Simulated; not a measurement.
# H_i (bond centre, by S) in MgSc2S4 (Fd-3m), charge −1, part 2 of 2

Wanted: the geometry of H_i (bond centre, by S) at charge −1 in MgSc2S4 (Fd-3m), and the states that it brings. We take a cell of 56 host atoms with 1 H put in.

Plane-wave PAW DFT, PBEsol; relaxation and single points of a defect supercell at fixed charge in a uniform background.

So far: The structure; Relaxation, PBEsol.

**3. Levels and charges at this geometry**

Level of this step: plane-wave PAW DFT, PBEsol; single point of a charged defect supercell on the structure relaxed with PBEsol.

The relaxed structure is kept and the sampling changed to a 2×2×2 shifted mesh. This run also reports how far each state near the gap is spread.

The sampling is now a 2×2×2 shifted mesh.

qm1.point/input.yaml

```yaml
crystal:
  checkpoint: "../qm1.relax.run"
  host: checkpoint
total_charge: -1
basis:
  ecutwfc: 420
  xc_grid: 2
hamiltonian:
  xc: pbesol
kpoints:
  mp_grid: { grid: [2, 2, 2], shift: [0.5, 0.5, 0.5] }
scf:
  occupations: { method: fermi_dirac, width: 0.01 }
  max_iter: 60
output:
  forces: true
  eigenvalues: true
  charged_corrections:
    epsilon: 6.61
    static_epsilon: 15.67
    defect_position: [0.316325, 0.683675, 0.683675]
  eigenstates: { localisation: true }
  populations: true
  band_densities: [{ bands: [v1, v1] }, { bands: [c1, c1] }]
  write_density: true
  write_potential: true
  volumetric_format: npy
  elf: true
checkpoint:
  read: "../qm1.relax.run"
  write: "../qm1.point.run"
  compress: false
  write_wavefunctions: false
  write_every: 100000
```

The run is started by

```console
dft run input.yaml --threads 4 --pin off --max-ram 7536MiB --backend cpu --events-out ev --progress --plain --runs-dir out
```

Numbers of over 12 decimals in the logs are rounded to 6 here.

Output:

```text
[...]
crystal.checkpoint: the structure is that of <dir>, a `relax` run, at its step 14: its result, under pbesol at a charge of -1 e; 57 atoms read, 0 with a starting moment; crystal.structure_sha256 for this input is
[...]
Crystal: 57 atoms, lattice volume = 1184.527 Å³
Basis set: ecut = 420 eV, 23031 PW (Γ), exchange–correlation on 144×144×144 points (8 copies of the dense FFT grid, shifted against one another)
Bands: 282, of which v1, the nominal top of the filled ones, is band 225 counted from 1 (224 counted from 0)
Symmetry: 1 space group operations
[...]
k-points: 4 of 8 (time reversal used)
[...]
SCF iter   8: F=-77503.535038 eV  HF=-77503.535038 eV  |F-HF|=8.44e-9  |Δ(HF+E_count)|=   5.98e-8  Δρ=1.53e-6  dr2=5.82e-8  ethr=2.22e-11  ⟨swp⟩=6.8  Hψ=7041  notcnv=0
SCF 1 converged in 8 iterations: F = -77503.535038 eV  dr2 = 5.82e-8
[...]
SCF converged after 8 iterations
Free energy (F): -77503.535038 eV
[...]
Internal energy: -77503.534636 eV  (E = F + TS)
E sigma→0 (E₀):  -77503.534837 eV
Entropy (-TS):   -0.000402 eV (-0.007 meV/atom)
Fermi energy:    7.842985 eV
[...]
--- Forces (eV/Å), atoms counted from 1 ---
  atom   1  Mg    -0.00039904     0.00309657     0.00391963
  atom   2  Mg     0.00017113     0.00508868     0.00471037
  [... 3 atoms left out ...]
  atom   6  Mg    -0.00899737     0.00823916     0.00720248
  [... 5 atoms left out ...]
  atom  12  Sc     0.03326899     0.02771746     0.02744989
  atom  13  Sc    -0.01341649    -0.00751606     0.00048321
  [... 4 atoms left out ...]
  atom  18  Sc    -0.01382587     0.00148477    -0.00470614
  [... 7 atoms left out ...]
  atom  26  S     -0.01298747     0.01042842     0.01225941
  [... 2 atoms left out ...]
  atom  29  S     -0.02637796    -0.01962222    -0.00527197
  [... 8 atoms left out ...]
  atom  38  S      0.00285428     0.00744091     0.01606773
  [... 3 atoms left out ...]
  atom  42  S      0.02307347     0.01754558     0.01754259
  [... 11 atoms left out ...]
  atom  54  S      0.00226859     0.01634532     0.00790491
  [... 2 atoms left out ...]
  atom  57  H      0.04323682    -0.00794474    -0.00860317
  max |Σ_I F_I| component: 3.34e-5 eV/Å
--- Charged-cell corrections in eV (Makov–Payne, q = -1.000 e, ε = 6.610 of the electrons, 15.670 with the ions) ---
[...]
E_corr1          = +0.292086  (monopole, q²α_M/2εL)
  F Makov-Payne    = n/a  (the rows are of the electrons' constant alone; dft place-levels tells what screens the charge)
[...]
--- Band table (eV) ---
[...]
[... further k-points left out ...]
--- Löwdin populations: 57 sites ---
  site symbol       q [e]
     0     Mg      8.5820
     1     Mg      8.5865
  [... 3 atoms left out ...]
     5     Mg      8.5665
  [... 5 atoms left out ...]
    11     Sc     10.2222
    12     Sc     10.2263
  [... 4 atoms left out ...]
    17     Sc     10.2264
  [... 7 atoms left out ...]
    25      S      6.3131
  [... 2 atoms left out ...]
    28      S      6.7101
  [... 8 atoms left out ...]
    37      S      6.6848
  [... 3 atoms left out ...]
    41      S      6.6862
  [... 11 atoms left out ...]
    53      S      6.6848
  [... 2 atoms left out ...]
    56      H      0.8824
  spilling = 0.005396 (of n_electrons = 450.000000)
--- Band densities, each state counted as filled ---
  window                                       electrons  max residual (eV)  cut levels
  bands: [v1, v1]                               2.000000             3.1e-9           0
  bands: [c1, c1]                               2.000000             1.7e-5           0
```

Elapsed: 1.7 min, on 4 threads of Arm Neoverse V1, shared host; peak memory 5.4 GiB.

Under PBEsol at a 2×2×2 shifted mesh the largest force component on this structure is 0.04 eV/Å.

States next to the filling edge at the first k-point, on the run's own zero (eigenstates.tsv). The participation number counts the atoms that a state is spread over, of 57; bands count from 0.

| spin | band | energy (eV) | occupation | participation | largest share on | share |
| --- | --- | --- | --- | --- | --- | --- |
| both | 219 | 5.444 | 2.00 | 31.1 | S31 | 0.07 |
| both | 220 | 5.480 | 2.00 | 30.7 | S41 | 0.06 |
| both | 221 | 5.529 | 2.00 | 30.9 | S42 | 0.07 |
| both | 222 | 5.766 | 2.00 | 35.4 | S31 | 0.05 |
| both | 223 | 5.790 | 2.00 | 36.9 | S31 | 0.04 |
| both | 224 | 7.775 | 2.00 | 38.3 | Sc12 | 0.05 |
| both | 225 | 7.911 | 0.00 | 27.1 | Sc24 | 0.08 |
| both | 226 | 7.925 | 0.00 | 29.6 | Sc22 | 0.06 |
| both | 227 | 8.084 | 0.00 | 31.4 | Sc13 | 0.06 |
| both | 228 | 8.105 | 0.00 | 27.1 | Sc23 | 0.08 |
| both | 229 | 8.127 | 0.00 | 31.0 | Sc23 | 0.06 |

Under PBEsol at the first k-point of a 2×2×2 shifted mesh, the highest filled state is spread over 38 of 57 atoms, and the lowest empty one, 0.14 eV above it, is spread over 27 of 57 atoms.

Valence electrons by atom (Löwdin), nearest atoms first, with the excess over far atoms of the same element, which can also hold differences between inequivalent host sites (the log counts sites from 0):

| atom | distance from the centre (Å) | electrons | excess |
| --- | --- | --- | --- |
| H57 | 0.12 | 0.882 | - |
| S26 | 1.29 | 6.313 | -0.414 |
| Mg6 | 2.93 | 8.567 | -0.019 |
| S38 | 2.98 | 6.685 | -0.043 |
| S54 | 2.98 | 6.685 | -0.043 |
| S42 | 2.98 | 6.686 | -0.041 |
| Sc12 | 3.45 | 10.222 | 0.005 |
| Sc13 | 3.46 | 10.226 | 0.009 |

Smooth density of the highest filled band in the ac plane at fractional y = 0.684, through the centre, with atoms of H within 0.45 Å of it.

Ten steps, logarithmic in the rise over the least value, from '_' (0.00 × 1e-2 Å⁻³) to '@' (2.65 × 1e-2 Å⁻³), each cell a mean:
```
::::--====--::....____________________..::::::--====++==--::
--------::....______________________::------::::--==****++==
====----====----::....____________::------::..::==**++####++
==--::--++**++====--::..________..------::----++##@@%%++****
==::..--++****++++==--::______..::--::::--==++**##%%**::==++
::..__::==++********++--____::------::--++++******++--..----
..____..--==**##%%@@##==__::--==++==::++####**++==--::::----
..____..::==++##@@@@##----==++++**##==%%@@%%**++--::--==--::
______....::--++****==--++++++++**%%##%%@@##++--::::====--..
__________........::==++**++----==**##**==::....::------..__
________________::==++++++--......--++****==--::::::::..____
____________..::==++++++--..______::==++++==--::....________
________..::::--==++**++==..____..--====--::..______________
______..::------==**####**--::::--==--::..__________________
__..::------::..::--**####**++====--::--====--::::....______
..::--==::::--==++%%@@%%++**++==--::--******++==----::..____
..------::--==++##%%@@##..++++==::__--++****++====--::..____
::--::..::==++****##**==..----::..__--++++++========--..____
----::..++******++++==::..::::..____::==========++++==..__..
====----%%%%##**==--::::----::______..--======++++++++::..::
==++++==%%%%**==::::------::..______..::::----==++++==::..--
--++**##**==::..::--====--..__________........::::--::::::::
::--++**##**==--------::..______________________....::::::..
..::--++++++==--::::..____________________....::::----::::..
```
Columns run along a (10.6 Å), rows up along c (10.6 Å). Atoms in or near the plane, at fractional coordinates: H at (0.31, 0.69).

Smooth density of the lowest empty band in the ac plane at fractional y = 0.684, through the centre, with atoms of H within 0.45 Å of it.

Values in units of 1e-2 Å⁻³, 13 rows by 16 columns, each cell a mean:
```
0.2 0.1 0.3 0.2 0.1 0.0 0.0 0.0 0.1 0.2 0.1 0.1 0.3 0.7 0.5 0.5
0.3 0.1 0.1 0.1 0.0 0.0 0.0 0.0 0.1 0.2 0.1 0.1 0.3 0.8 1.3 1.2
0.2 0.1 0.0 0.0 0.0 0.0 0.0 0.0 0.0 0.1 0.0 0.0 0.0 0.0 0.3 0.4
0.0 0.0 0.0 0.0 0.0 0.0 0.0 0.0 0.1 0.2 0.1 0.0 0.0 0.0 0.1 0.1
0.0 0.0 0.0 0.0 0.0 0.0 0.0 0.1 0.2 1.0 0.4 0.2 0.1 0.0 0.1 0.1
0.0 0.0 0.0 0.0 0.1 0.1 0.1 0.1 0.2 0.8 0.9 0.5 0.2 0.1 0.1 0.1
0.1 0.1 0.0 0.1 0.2 0.2 0.1 0.1 0.1 0.1 0.2 0.2 0.1 0.0 0.0 0.1
0.1 0.2 0.1 0.1 0.3 0.8 0.9 0.5 0.1 0.1 0.1 0.1 0.0 0.0 0.0 0.0
0.0 0.1 0.1 0.0 0.1 0.1 0.7 0.4 0.1 0.1 0.0 0.0 0.0 0.0 0.0 0.0
0.1 0.1 0.0 0.0 0.0 0.0 0.1 0.1 0.1 0.0 0.0 0.0 0.0 0.0 0.0 0.0
0.2 0.7 0.3 0.0 0.0 0.0 0.0 0.0 0.0 0.0 0.0 0.0 0.0 0.0 0.1 0.1
0.4 1.4 1.0 0.4 0.1 0.1 0.2 0.1 0.0 0.0 0.0 0.0 0.1 0.1 0.1 0.1
0.3 0.6 0.8 0.4 0.1 0.0 0.1 0.1 0.1 0.0 0.0 0.0 0.1 0.2 0.1 0.1
```
Columns run along a (10.6 Å), rows up along c (10.6 Å). Atoms in or near the plane, at fractional coordinates: H at (0.31, 0.69).

ELF in the ac plane at fractional y = 0.684, through the centre, with atoms of H within 0.45 Å of it. It is the smooth field of the valence electrons, not physical close to the nuclei.

Values, 13 rows by 16 columns, each cell a mean:
```
0.37 0.69 0.74 0.49 0.08 0.06 0.07 0.05 0.29 0.70 0.77 0.62 0.16 0.11 0.18 0.07
0.56 0.82 0.86 0.75 0.19 0.02 0.02 0.06 0.53 0.83 0.77 0.81 0.28 0.39 0.61 0.15
0.35 0.71 0.78 0.52 0.12 0.08 0.03 0.04 0.37 0.77 0.78 0.62 0.18 0.13 0.20 0.07
0.09 0.12 0.16 0.13 0.69 0.83 0.46 0.30 0.10 0.18 0.23 0.13 0.30 0.62 0.68 0.46
0.19 0.02 0.02 0.13 0.78 0.89 0.76 0.78 0.22 0.42 0.62 0.19 0.59 0.79 0.81 0.76
0.13 0.03 0.03 0.03 0.31 0.73 0.84 0.75 0.18 0.21 0.35 0.10 0.52 0.81 0.82 0.64
0.12 0.35 0.41 0.25 0.12 0.32 0.39 0.22 0.26 0.51 0.50 0.26 0.12 0.28 0.31 0.14
0.50 0.82 0.82 0.75 0.19 0.32 0.42 0.12 0.64 0.83 0.84 0.68 0.16 0.03 0.03 0.05
0.57 0.83 0.78 0.74 0.20 0.41 0.53 0.13 0.59 0.83 0.87 0.60 0.13 0.04 0.03 0.06
0.23 0.56 0.58 0.37 0.16 0.26 0.29 0.16 0.17 0.42 0.44 0.13 0.14 0.17 0.29 0.12
0.14 0.17 0.25 0.09 0.50 0.77 0.82 0.65 0.14 0.04 0.05 0.05 0.27 0.76 0.82 0.64
0.22 0.42 0.58 0.14 0.64 0.82 0.83 0.73 0.19 0.02 0.03 0.09 0.58 0.85 0.83 0.80
0.13 0.13 0.16 0.08 0.33 0.64 0.66 0.39 0.07 0.11 0.15 0.08 0.24 0.65 0.72 0.52
```
Columns run along a (10.6 Å), rows up along c (10.6 Å). Atoms in or near the plane, at fractional coordinates: H at (0.31, 0.69).

From the caveats of place-levels on the PBEsol run of this state at a 2×2×2 shifted mesh, each cut to its opening words:

- charge −1: it parts from the run at its places by a charge that spreads by about 3.9 Å along one vector (1.8 Å or more is wide), by its potential at epsilon 6.61, taken [...]
- charge −1: a band-filling correction moves a carrier to the host's band edge, which changes its energy by -0.663 eV
- charge −1: its alignment with the host at atomic sites is doubtful: the mean over the far sites moves by -0.0998 eV from their farther parts to their nearer, more than [...]
- charge −1: the far atoms show a dipole or second moment of the defect's charge, for which the correction takes or leaves out 0.053 eV: further moments aren't read, and [...]

**4. Outcome**

- charge: −1
- total moment: none, the run has no spin polarisation
- energy gained in the first finished relaxation of this state as set up: 4.15 eV, from the start as set up
- largest displacement from the places given at the start: 1.72 Å
- neighbours of H57: S 1.38, Mg 2.84, S 2.89, S 2.89, S 2.98, Sc 3.51, Sc 3.51, Sc 3.57 Å
- highest filled state at the first k-point: spread over 38 of 57 atoms
- lowest empty state at the first k-point: 0.14 eV above it, spread over 27 of 57 atoms

What this shows: At charge −1 the cell relaxes by 4.15 eV from its start (a figure that depends in part on that start) in its first finished relaxation; after the last one (PBEsol) atoms stand up to 1.72 Å from the places given at the start; at the first k-point the highest filled state is spread over 38 of 57 atoms and the lowest empty one lies 0.14 eV above it. place-levels (PBEsol) holds charge −1 at 0 μB (lowest) and 2 μB (0.10 eV over the lowest), and puts (0/−1) at 1.46 eV (with band filling) (no change of the lowest state) above the valence top, with a gap of 1.46 eV. The energy fell by 4.154 eV from the randomly displaced start; against the sites as typed, Mg6 ends farthest off, by 1.72 Å, once the mean shift is taken out. Against a neutral run at the same places, place-levels reads the difference in charge as wide (3.85 Å where it is widest against the cell, wide from 1.83 Å); the carrier so read can be that of either run. Under PBEsol at a 2×2×2 shifted mesh, the place-levels run that reads this state adds a band-filling term of -0.66 eV, which it does where it finds carriers beyond a band edge of the host. Keep in mind: PBEsol makes the gap too small and tends to spread out bound carriers.

[Logs are printed without paths, hosts, clocks, repeated set-up lines and the standing remarks that a program may print on its own settings, such as how far it seeks lower states.]

[Hosts, paths, dates, database ids (printed as entryN), source tags and the programs' standing remarks are cut or masked in the printed files.]

[A defect's name tells the site on which it was built; relaxed atoms can leave that site.]

[For some hosts the program warned that the k-mesh of the response run may be too coarse for force constants and the static dielectric constant; such warnings are not shown here.]
